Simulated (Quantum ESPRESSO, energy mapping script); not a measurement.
## CrBr2: exchange couplings from total energies (strain in the xy plane -1 %)

Aim: the exchange couplings of CrBr2 from the energies of a few collinear orders, and the ordering temperature that they give.

Calculated with Quantum ESPRESSO 7.5; PBE with U = 3.5 eV on Cr d, ortho-atomic projectors; plane waves, U on orthogonalised atomic orbitals unless named otherwise, collinear spin, no spin–orbit coupling.

### 1. Starting point

It takes space group C2/m (No. 12, monoclinic). Conventional cell: a = 7.414 Å, b = 3.625 Å, c = 6.506 Å, α = 90.00°, β = 96.35°, γ = 90.00°. Cr has 6 Br at 2.53 to 3.18 Å nearest. Nearest to Br lie 3 Cr at 2.53 to 3.18 Å. Farther neighbours and most contacts between anions are not listed.

The cell comes from a database of computed structures, and need not be the one that the compound takes in experiment.

This cell differs from the given one by: strain in the xy plane -1 %. Atoms follow the cell and are not relaxed.

The U corrects the self-interaction that lets semilocal functionals spread d and f electrons too far. Its value here is typed, not computed. These runs use Quantum ESPRESSO.

### 2. Order 1: parallel, cell A of 6 atoms

Each cell gets its own parallel run on the same mesh, so that most of the mesh error cancels in the differences.

The potential files are GBRV's for PBE; pw.x takes the functional from them.

Contents of pw.in:

```
&control
  calculation = 'scf'
  prefix = 'pw'
  outdir = './tmp/'
  pseudo_dir = './pseudo/'
  verbosity = 'low'
/
&system
  ibrav = 0
  nat = 6
  ntyp = 2
  ecutwfc = 45
  ecutrho = 360
  nbnd = 44
  occupations = 'smearing'
  smearing = 'fd'
  degauss = 0.00367493
  nspin = 2
  starting_magnetization(1) = 0.2143
/
&electrons
  conv_thr = 1.5e-08
  electron_maxstep = 120
  mixing_beta = 0.3
  mixing_mode = 'plain'
/
ATOMIC_SPECIES
  Cr 51.9961 Cr.upf
  Br 79.9040 Br.upf
CELL_PARAMETERS angstrom
  3.70722231 -1.81274445 0.00000000
  0.71957853 0.00000000 -6.46594600
  3.70722231 5.43823335 0.00000000
ATOMIC_POSITIONS crystal
  Cr 0.00000000 0.00000000 0.00000000
  Cr 0.50000000 0.00000000 0.50000000
  Br 0.96866100 0.76677200 0.32288700
  Br 0.46866100 0.76677200 0.82288700
  Br 0.53133900 0.23322800 0.17711300
  Br 0.03133900 0.23322800 0.67711300
K_POINTS automatic
  5 4 3 0 0 0
HUBBARD {ortho-atomic}
U Cr-3d 3.5
```

Command:

```bash
$ OMP_NUM_THREADS=1 mpirun -n 4 pw.x -nk 4 -in pw.in > pw.out
```

The log of the run:

```text
Program PWSCF v.7.5 starts
[...]
unit-cell volume          =    1172.9348 (a.u.)^3
     number of atoms/cell      =            6
[...]
number of electrons       =        56.00
     number of Kohn-Sham states=           44
     kinetic-energy cutoff     =      45.0000  Ry
     charge density cutoff     =     360.0000  Ry
     scf convergence threshold =      1.5E-08
[...]
Exchange-correlation=  SLA  PW   PBX  PBC
[...]
Hubbard projectors: ortho-atomic
     Hubbard parameters of DFT+U (Dudarev formulation) in eV:
[...]
atomic species   magnetization
[...]
2 Sym. Ops., with inversion, found
[...]
number of k points=    31  Fermi-Dirac smearing, width (Ry)=  0.0037
[...]
Number of occupied Hubbard levels =    6.8000
     Atomic wfc used for Hubbard projectors are orthogonalized
[...]
iteration #  1     ecut=    45.00 Ry     beta= 0.30
[...]
Number of occupied Hubbard levels =    8.9172
[...]
total energy              =    -538.43880117 Ry
     estimated scf accuracy    <       0.33667094 Ry
     total magnetization       =     8.00 Bohr mag/cell
     absolute magnetization    =     8.50 Bohr mag/cell
     iteration #  2     ecut=    45.00 Ry     beta= 0.30
[...]
total energy              =    -538.49845013 Ry
     estimated scf accuracy    <       0.07529962 Ry
     total magnetization       =     8.00 Bohr mag/cell
     absolute magnetization    =     8.37 Bohr mag/cell
     iteration #  3     ecut=    45.00 Ry     beta= 0.30
[...]
total energy              =    -538.51859784 Ry
     estimated scf accuracy    <       0.02175421 Ry
     total magnetization       =     8.00 Bohr mag/cell
     absolute magnetization    =     8.46 Bohr mag/cell
     iteration #  4     ecut=    45.00 Ry     beta= 0.30
[...]
total energy              =    -538.52609983 Ry
     estimated scf accuracy    <       0.00689723 Ry
     total magnetization       =     8.00 Bohr mag/cell
     absolute magnetization    =     8.46 Bohr mag/cell
     iteration #  5     ecut=    45.00 Ry     beta= 0.30
[...]
total energy              =    -538.52672836 Ry
     estimated scf accuracy    <       0.00068386 Ry
     total magnetization       =     8.00 Bohr mag/cell
     absolute magnetization    =     8.49 Bohr mag/cell
     iteration #  6     ecut=    45.00 Ry     beta= 0.30
[...]
total energy              =    -538.52687906 Ry
     estimated scf accuracy    <       0.00008030 Ry
     total magnetization       =     8.00 Bohr mag/cell
     absolute magnetization    =     8.51 Bohr mag/cell
     iteration #  7     ecut=    45.00 Ry     beta= 0.30
[...]
total energy              =    -538.52690499 Ry
     estimated scf accuracy    <       0.00001427 Ry
     total magnetization       =     8.00 Bohr mag/cell
     absolute magnetization    =     8.50 Bohr mag/cell
     iteration #  8     ecut=    45.00 Ry     beta= 0.30
[...]
total energy              =    -538.52691109 Ry
     estimated scf accuracy    <       0.00000225 Ry
     total magnetization       =     8.00 Bohr mag/cell
     absolute magnetization    =     8.51 Bohr mag/cell
     iteration #  9     ecut=    45.00 Ry     beta= 0.30
[...]
total energy              =    -538.52691272 Ry
     estimated scf accuracy    <       0.00000128 Ry
     total magnetization       =     8.00 Bohr mag/cell
     absolute magnetization    =     8.50 Bohr mag/cell
     iteration # 10     ecut=    45.00 Ry     beta= 0.30
[...]
total energy              =    -538.52691329 Ry
     estimated scf accuracy    <       0.00000030 Ry
     total magnetization       =     8.00 Bohr mag/cell
     absolute magnetization    =     8.50 Bohr mag/cell
     iteration # 11     ecut=    45.00 Ry     beta= 0.30
[...]
total energy              =    -538.52691364 Ry
     estimated scf accuracy    <       0.00000005 Ry
     total magnetization       =     8.00 Bohr mag/cell
     absolute magnetization    =     8.50 Bohr mag/cell
     iteration # 12     ecut=    45.00 Ry     beta= 0.30
[...]
total energy              =    -538.52691377 Ry
     estimated scf accuracy    <       0.00000003 Ry
     total magnetization       =     8.00 Bohr mag/cell
     absolute magnetization    =     8.50 Bohr mag/cell
     iteration # 13     ecut=    45.00 Ry     beta= 0.30
[...]
Magnetic moment per site  (integrated on atomic sphere of radius R)
     atom   1 (R=0.253)  charge= 12.0672  magn=  3.5848
     atom   2 (R=0.253)  charge= 12.0672  magn=  3.5848
     atom   3 (R=0.253)  charge=  4.8235  magn= -0.0347
     atom   4 (R=0.253)  charge=  4.8236  magn= -0.0347
     atom   5 (R=0.253)  charge=  4.8236  magn= -0.0347
     atom   6 (R=0.253)  charge=  4.8235  magn= -0.0347
[...]
-0.004  0.028 -0.000  0.008  0.000
       0.000 -0.000  0.103 -0.000 -0.053
       0.002  0.008 -0.000  0.029  0.000
      -0.000  0.000 -0.053  0.000  0.049
     Number of occupied Hubbard levels =    8.8898
 ------ SPIN UP ------------
          k = 0.0000 0.0000 0.0000 (  5967 PWs)   bands (ev):
   -68.0396 -68.0390 -39.5424 -39.5299 -39.5295 -39.5282 -39.1779 -39.1777
   -10.9927 -10.3679 -10.3584 -10.2010  -1.0483  -0.9493   0.2494   0.4278
     0.5315   0.8036   1.2159   1.2735   1.5746   1.8598   1.9087   1.9554
     1.9606   2.2840   2.3879   2.5499   2.5775   2.6106   3.7560   3.7882
     6.2907   6.3106   7.4675   8.6800   8.9471   9.1007  11.0372  11.4161
    11.8956  13.3765  13.6836  13.7170
          k = 0.0928 0.1897 0.0103 (  5978 PWs)   bands (ev):
   -68.0394 -68.0391 -39.5391 -39.5327 -39.5295 -39.5286 -39.1778 -39.1778
   -10.8525 -10.5417 -10.3220 -10.2334  -0.6622  -0.4749   0.0894   0.4251
     0.5123   0.7196   0.8694   0.9600   1.2722   1.4940   1.7742   2.1084
     2.1283   2.3363   2.3415   2.5518   2.6851   2.9489   3.5570   3.6662
     6.0447   6.1667   8.5098   9.3272   9.4032   9.4295  11.1741  11.7218
    11.9454  12.3860  13.1226  13.2686
          k = 0.0000 0.0000-0.1596 (  5986 PWs)   bands (ev):
[...]
12.2659  12.5469  12.8784  13.6494
          k = 0.0928 0.1897-0.1492 (  5972 PWs)   bands (ev):
[...]
12.1727  12.2143  12.8696  12.9397
          k =-0.0928-0.1897-0.1699 (  5989 PWs)   bands (ev):
[...]
11.9969  12.5261  12.9393  13.0364
          k = 0.0000 0.0000 0.3191 (  6012 PWs)   bands (ev):
[...]
11.9590  12.4206  13.2470  13.4983
          k = 0.0928 0.1897 0.3294 (  5992 PWs)   bands (ev):
[...]
12.1164  12.3830  12.7506  13.0868
          k = 0.1670-0.1138 0.0186 (  5978 PWs)   bands (ev):
[...]
12.0764  12.6298  13.2308  13.2586
          k = 0.2597 0.0759 0.0289 (  5982 PWs)   bands (ev):
[...]
11.6440  12.0944  12.3626  12.8090
          k = 0.0742-0.3035 0.0083 (  5981 PWs)   bands (ev):
[...]
12.1246  12.4504  12.6930  13.0193
          k = 0.1670-0.1138-0.1410 (  5987 PWs)   bands (ev):
[...]
k = 0.2597 0.0759-0.1306 (  5979 PWs)   bands (ev):
[...]
k = 0.0742-0.3035-0.1513 (  5970 PWs)   bands (ev):
[...]
k = 0.1670-0.1138 0.3377 (  5989 PWs)   bands (ev):
[...]
[... cut ...]
[...]
k = 0.0928 0.1897-0.1492 (  5972 PWs)   bands (ev):
[...]
k =-0.0928-0.1897-0.1699 (  5989 PWs)   bands (ev):
[...]
k = 0.0000 0.0000 0.3191 (  6012 PWs)   bands (ev):
[...]
k = 0.0928 0.1897 0.3294 (  5992 PWs)   bands (ev):
[...]
k = 0.1670-0.1138 0.0186 (  5978 PWs)   bands (ev):
[...]
k = 0.2597 0.0759 0.0289 (  5982 PWs)   bands (ev):
[...]
k = 0.0742-0.3035 0.0083 (  5981 PWs)   bands (ev):
[...]
k = 0.1670-0.1138-0.1410 (  5987 PWs)   bands (ev):
[...]
k = 0.2597 0.0759-0.1306 (  5979 PWs)   bands (ev):
[...]
k = 0.0742-0.3035-0.1513 (  5970 PWs)   bands (ev):
[...]
k = 0.1670-0.1138 0.3377 (  5989 PWs)   bands (ev):
[...]
k = 0.2597 0.0759 0.3480 (  5982 PWs)   bands (ev):
[...]
k = 0.0742-0.3035 0.3274 (  5979 PWs)   bands (ev):
[...]
k = 0.1670-0.1138 0.1781 (  5996 PWs)   bands (ev):
[...]
k = 0.2597 0.0759 0.1885 (  5977 PWs)   bands (ev):
[...]
k = 0.0742-0.3035 0.1678 (  5977 PWs)   bands (ev):
[...]
k = 0.3339-0.2276 0.0372 (  5969 PWs)   bands (ev):
[...]
k = 0.3339-0.2276-0.1224 (  5967 PWs)   bands (ev):
[...]
k = 0.4267-0.0379-0.1121 (  5977 PWs)   bands (ev):
[...]
k = 0.2412-0.4174-0.1327 (  5977 PWs)   bands (ev):
[...]
k = 0.4267-0.0379 0.3666 (  5975 PWs)   bands (ev):
[...]
12.9070  13.1457  13.2975  13.7354
          k = 0.2412-0.4174 0.3459 (  5970 PWs)   bands (ev):
[...]
13.1110  13.2140  13.3181  13.7161
          k = 0.3339-0.2276 0.1967 (  5982 PWs)   bands (ev):
[...]
12.2843  13.3544  13.5749  13.5878
          k = 0.4267-0.0379 0.2070 (  5979 PWs)   bands (ev):
[...]
12.5945  12.9268  13.2481  13.5624
          k = 0.2412-0.4174 0.1864 (  5976 PWs)   bands (ev):
   -64.0763 -64.0759 -35.8971 -35.8863 -35.8794 -35.8770 -34.7399 -34.7378
   -10.5426 -10.4576 -10.3950 -10.2697  -0.1896  -0.0808   0.3906   0.4176
     0.9845   1.4818   1.5391   1.5769   1.8421   1.8472   1.8653   2.2613
     7.9189   8.1141   8.3154   8.4295   8.7976   8.9083   9.1399   9.2134
     9.2416   9.5584  10.0413  10.2301  10.3024  11.0864  12.2846  12.5997
    12.6812  13.1480  13.3533  13.5227
     the Fermi energy is     4.8062 ev
!    total energy              =    -538.52691389 Ry
     estimated scf accuracy    <          4.7E-09 Ry
     smearing contrib. (-TS)   =      -0.00000000 Ry
     internal energy E=F+TS    =    -538.52691389 Ry
     The total energy is F=E-TS. E is the sum of the following terms:
     one-electron contribution =    -346.89217612 Ry
     hartree contribution      =     188.76364235 Ry
     xc contribution           =    -149.95771446 Ry
     ewald contribution        =    -230.56243558 Ry
     Hubbard energy            =       0.12176992 Ry
     total magnetization       =     8.00 Bohr mag/cell
     absolute magnetization    =     8.50 Bohr mag/cell
     convergence has been achieved in  13 iterations
=------------------------------------------------------------------------------=
   JOB DONE.
=------------------------------------------------------------------------------=
```

Elapsed: 2.2 min, on 4 MPI ranks of Arm Neoverse V1, shared host; peak memory 1.2 GiB; 9 min of CPU time.

Spin moment in the sphere by atom:

| atom | spin moment in the sphere (μB) |
| --- | --- |
| Cr1 | 3.58 |
| Cr2 | 3.58 |
| Br3 | -0.03 |
| Br4 | -0.03 |
| Br5 | -0.03 |
| Br6 | -0.03 |

The run ends ferromagnetic.

### 3. Run 2 (compensated +−; cell A, 6 atoms)

This order reverses 2 of the 2 neighbours at 3.62 Å, 2 of the 4 neighbours at 4.13 Å and 0 of the 2 neighbours at 6.51 Å, counted for an average magnetic atom.

Changes to pw.in since step 2:

```diff
@@ -10,6 +10,6 @@
   nat = 6
-  ntyp = 2
+  ntyp = 3
   ecutwfc = 45
   ecutrho = 360
-  nbnd = 44
+  nbnd = 40
   occupations = 'smearing'
@@ -19,2 +19,3 @@
   starting_magnetization(1) = 0.2143
+  starting_magnetization(2) = -0.2143
 /
@@ -27,3 +28,4 @@
 ATOMIC_SPECIES
-  Cr 51.9961 Cr.upf
+  Cr1 51.9961 Cr.upf
+  Cr2 51.9961 Cr.upf
   Br 79.9040 Br.upf
@@ -34,4 +36,4 @@
 ATOMIC_POSITIONS crystal
-  Cr 0.00000000 0.00000000 0.00000000
-  Cr 0.50000000 0.00000000 0.50000000
+  Cr1 0.00000000 0.00000000 0.00000000
+  Cr2 0.50000000 0.00000000 0.50000000
   Br 0.96866100 0.76677200 0.32288700
@@ -43,2 +45,3 @@
 HUBBARD {ortho-atomic}
-U Cr-3d 3.5
+U Cr1-3d 3.5
+U Cr2-3d 3.5
```

The log of the run:

```text
[banner, memory and clock lines left out]
Program PWSCF v.7.5 starts
[...]
unit-cell volume          =    1172.9348 (a.u.)^3
     number of atoms/cell      =            6
[...]
number of electrons       =        56.00
     number of Kohn-Sham states=           40
     kinetic-energy cutoff     =      45.0000  Ry
     charge density cutoff     =     360.0000  Ry
     scf convergence threshold =      1.5E-08
[...]
Exchange-correlation=  SLA  PW   PBX  PBC
[...]
Hubbard projectors: ortho-atomic
     Hubbard parameters of DFT+U (Dudarev formulation) in eV:
[...]
atomic species   magnetization
[...]
2 Sym. Ops., with inversion, found
[...]
number of k points=    31  Fermi-Dirac smearing, width (Ry)=  0.0037
[...]
Number of occupied Hubbard levels =    6.8000
     Atomic wfc used for Hubbard projectors are orthogonalized
[...]
iteration #  1     ecut=    45.00 Ry     beta= 0.30
[...]
Number of occupied Hubbard levels =    8.9335
[...]
total energy              =    -538.44246728 Ry
     estimated scf accuracy    <       0.33173755 Ry
     total magnetization       =     0.00 Bohr mag/cell
     absolute magnetization    =     8.37 Bohr mag/cell
     iteration #  2     ecut=    45.00 Ry     beta= 0.30
[...]
total energy              =    -538.49821364 Ry
     estimated scf accuracy    <       0.07698580 Ry
     total magnetization       =    -0.00 Bohr mag/cell
     absolute magnetization    =     8.28 Bohr mag/cell
     iteration #  3     ecut=    45.00 Ry     beta= 0.30
[...]
total energy              =    -538.51816854 Ry
     estimated scf accuracy    <       0.02175370 Ry
     total magnetization       =     0.00 Bohr mag/cell
     absolute magnetization    =     8.39 Bohr mag/cell
[...]
total energy              =    -538.52773187 Ry
[...]
iteration # 13     ecut=    45.00 Ry     beta= 0.30
[...]
total energy              =    -538.52773197 Ry
     estimated scf accuracy    <       0.00000002 Ry
     total magnetization       =     0.00 Bohr mag/cell
     absolute magnetization    =     8.44 Bohr mag/cell
     iteration # 14     ecut=    45.00 Ry     beta= 0.30
[...]
Magnetic moment per site  (integrated on atomic sphere of radius R)
     atom   1 (R=0.253)  charge= 12.0661  magn=  3.5713
     atom   2 (R=0.253)  charge= 12.0661  magn= -3.5713
[...]
-10.9816 -10.3859 -10.3700 -10.2104  -0.7892  -0.6537   0.2955   0.6776
     0.8397   1.0843   1.2900   1.7421   1.8908   2.0155   2.1468   2.5467
[...]
k = 0.0928 0.1897 0.0103 (  5978 PWs)   bands (ev):
[...]
k = 0.0000 0.0000-0.1596 (  5986 PWs)   bands (ev):
[...]
k = 0.0928 0.1897-0.1492 (  5972 PWs)   bands (ev):
[...]
k =-0.0928-0.1897-0.1699 (  5989 PWs)   bands (ev):
[...]
k = 0.0000 0.0000 0.3191 (  6012 PWs)   bands (ev):
[...]
k = 0.1670-0.1138 0.0186 (  5978 PWs)   bands (ev):
[...]
k = 0.0742-0.3035 0.0083 (  5981 PWs)   bands (ev):
[...]
k = 0.1670-0.1138-0.1410 (  5987 PWs)   bands (ev):
[...]
k = 0.2597 0.0759-0.1306 (  5979 PWs)   bands (ev):
[...]
k = 0.0742-0.3035-0.1513 (  5970 PWs)   bands (ev):
[...]
[... cut ...]
[...]
------ SPIN DOWN ----------
[...]
k = 0.0000 0.0000-0.1596 (  5986 PWs)   bands (ev):
[...]
k = 0.0928 0.1897-0.1492 (  5972 PWs)   bands (ev):
[...]
k =-0.0928-0.1897-0.1699 (  5989 PWs)   bands (ev):
[...]
k = 0.1670-0.1138 0.0186 (  5978 PWs)   bands (ev):
[...]
k = 0.1670-0.1138-0.1410 (  5987 PWs)   bands (ev):
[...]
k = 0.2597 0.0759-0.1306 (  5979 PWs)   bands (ev):
[...]
k = 0.0742-0.3035-0.1513 (  5970 PWs)   bands (ev):
[...]
k = 0.2597 0.0759 0.3480 (  5982 PWs)   bands (ev):
[...]
k = 0.2597 0.0759 0.1885 (  5977 PWs)   bands (ev):
[...]
k = 0.3339-0.2276-0.1224 (  5967 PWs)   bands (ev):
[...]
k = 0.4267-0.0379-0.1121 (  5977 PWs)   bands (ev):
[...]
k = 0.2412-0.4174-0.1327 (  5977 PWs)   bands (ev):
[...]
k = 0.4267-0.0379 0.2070 (  5979 PWs)   bands (ev):
[...]
k = 0.2412-0.4174 0.1864 (  5976 PWs)   bands (ev):
[...]
2.4008   2.4805   2.6773   3.4578   6.0166   8.2595   8.3308   8.6189
     8.9645   9.2312   9.5253   9.6242  10.1115  10.7379  12.0967  12.3033
     the Fermi energy is     4.6997 ev
!    total energy              =    -538.52773203 Ry
     estimated scf accuracy    <          2.2E-09 Ry
     smearing contrib. (-TS)   =      -0.00000000 Ry
     internal energy E=F+TS    =    -538.52773203 Ry
     The total energy is F=E-TS. E is the sum of the following terms:
     one-electron contribution =    -346.87633908 Ry
     hartree contribution      =     188.73921515 Ry
     xc contribution           =    -149.95160033 Ry
     ewald contribution        =    -230.56243558 Ry
     Hubbard energy            =       0.12342781 Ry
     total magnetization       =     0.00 Bohr mag/cell
     absolute magnetization    =     8.44 Bohr mag/cell
     convergence has been achieved in  14 iterations
```

The job ended after 2.2 min (4 MPI ranks; peak memory 1.2 GiB).

Spin moment in the sphere by atom:

| atom | spin moment in the sphere (μB) |
| --- | --- |
| Cr1 | 3.57 |
| Cr2 | -3.57 |
| Br3 | -0.01 |
| Br4 | 0.01 |
| Br5 | 0.01 |
| Br6 | -0.01 |

The run ends antiferromagnetic, 5.57 meV a magnetic atom below the parallel order of its cell, a difference that unlike orbital or electronic states can set, not exchange alone.

### 4. Parallel start in cell B (6 atoms)

A new cell needs its own zero of energy.

This run holds the same structure in another cell (a 4.127 → 3.625 Å, b 6.506 → 7.350 Å, c 6.582 → 7.414 Å, α 86.4 → 114.0°, β 81.8 → 90.0°, γ 84.3 → 104.3°).

Contents of pw.in:

```
&control
  calculation = 'scf'
  prefix = 'pw'
  outdir = './tmp/'
  pseudo_dir = './pseudo/'
  verbosity = 'low'
/
&system
  ibrav = 0
  nat = 6
  ntyp = 2
  ecutwfc = 45
  ecutrho = 360
  nbnd = 44
  occupations = 'smearing'
  smearing = 'fd'
  degauss = 0.00367493
  nspin = 2
  starting_magnetization(1) = 0.2143
/
&electrons
  conv_thr = 1.5e-08
  electron_maxstep = 120
  mixing_beta = 0.3
  mixing_mode = 'plain'
/
ATOMIC_SPECIES
  Cr 51.9961 Cr.upf
  Br 79.9040 Br.upf
CELL_PARAMETERS angstrom
  0.00000000 -3.62548890 0.00000000
  -2.98764378 1.81274445 -6.46594600
  7.41444462 0.00000000 0.00000000
ATOMIC_POSITIONS crystal
  Cr 0.00000000 0.00000000 0.00000000
  Cr 0.50000000 0.00000000 0.50000000
  Br 0.88338600 0.76677200 0.52916000
  Br 0.38338600 0.76677200 0.02916000
  Br 0.61661400 0.23322800 0.97084000
  Br 0.11661400 0.23322800 0.47084000
K_POINTS automatic
  6 6 3 0 0 0
HUBBARD {ortho-atomic}
U Cr-3d 3.5
```

The log of the run:

```text
[banner, memory and clock lines left out]
Program PWSCF v.7.5 starts
[...]
unit-cell volume          =    1172.9348 (a.u.)^3
     number of atoms/cell      =            6
[...]
number of electrons       =        56.00
     number of Kohn-Sham states=           44
     kinetic-energy cutoff     =      45.0000  Ry
     charge density cutoff     =     360.0000  Ry
[...]
The total energy is F=E-TS. E is the sum of the following terms:
     one-electron contribution =    -346.89207223 Ry
     hartree contribution      =     188.76366589 Ry
     xc contribution           =    -149.95780061 Ry
     ewald contribution        =    -230.56243558 Ry
     Hubbard energy            =       0.12175656 Ry
     total magnetization       =     8.00 Bohr mag/cell
     absolute magnetization    =     8.50 Bohr mag/cell
     convergence has been achieved in  13 iterations
[key lines of the parts left out:]
!    total energy              =    -538.52688598 Ry
the Fermi energy is     4.8155 ev
```

The job ended after 2.2 min (4 MPI ranks; peak memory 1.2 GiB).

The run ends ferromagnetic. For each magnetic atom its energy differs from the parallel run of the first cell by 0.19 meV, an error that one common reference would have brought in.

[end of part 1 of 2]

[Logs and program files are shortened in this print: banners, set-up blocks, solver, clock and traceback lines can be left out without a mark of their own.]

[Logs are printed without paths, hosts, clocks, repeated set-up lines and the standing remarks that a program may print on its own settings, such as how far it seeks lower states.]

[Hosts, paths, dates, database ids (printed as entryN), source tags and the programs' standing remarks are cut or masked in the printed files.]

[Where a cell is said to come from a database of computed structures, the database is the Materials Project.]
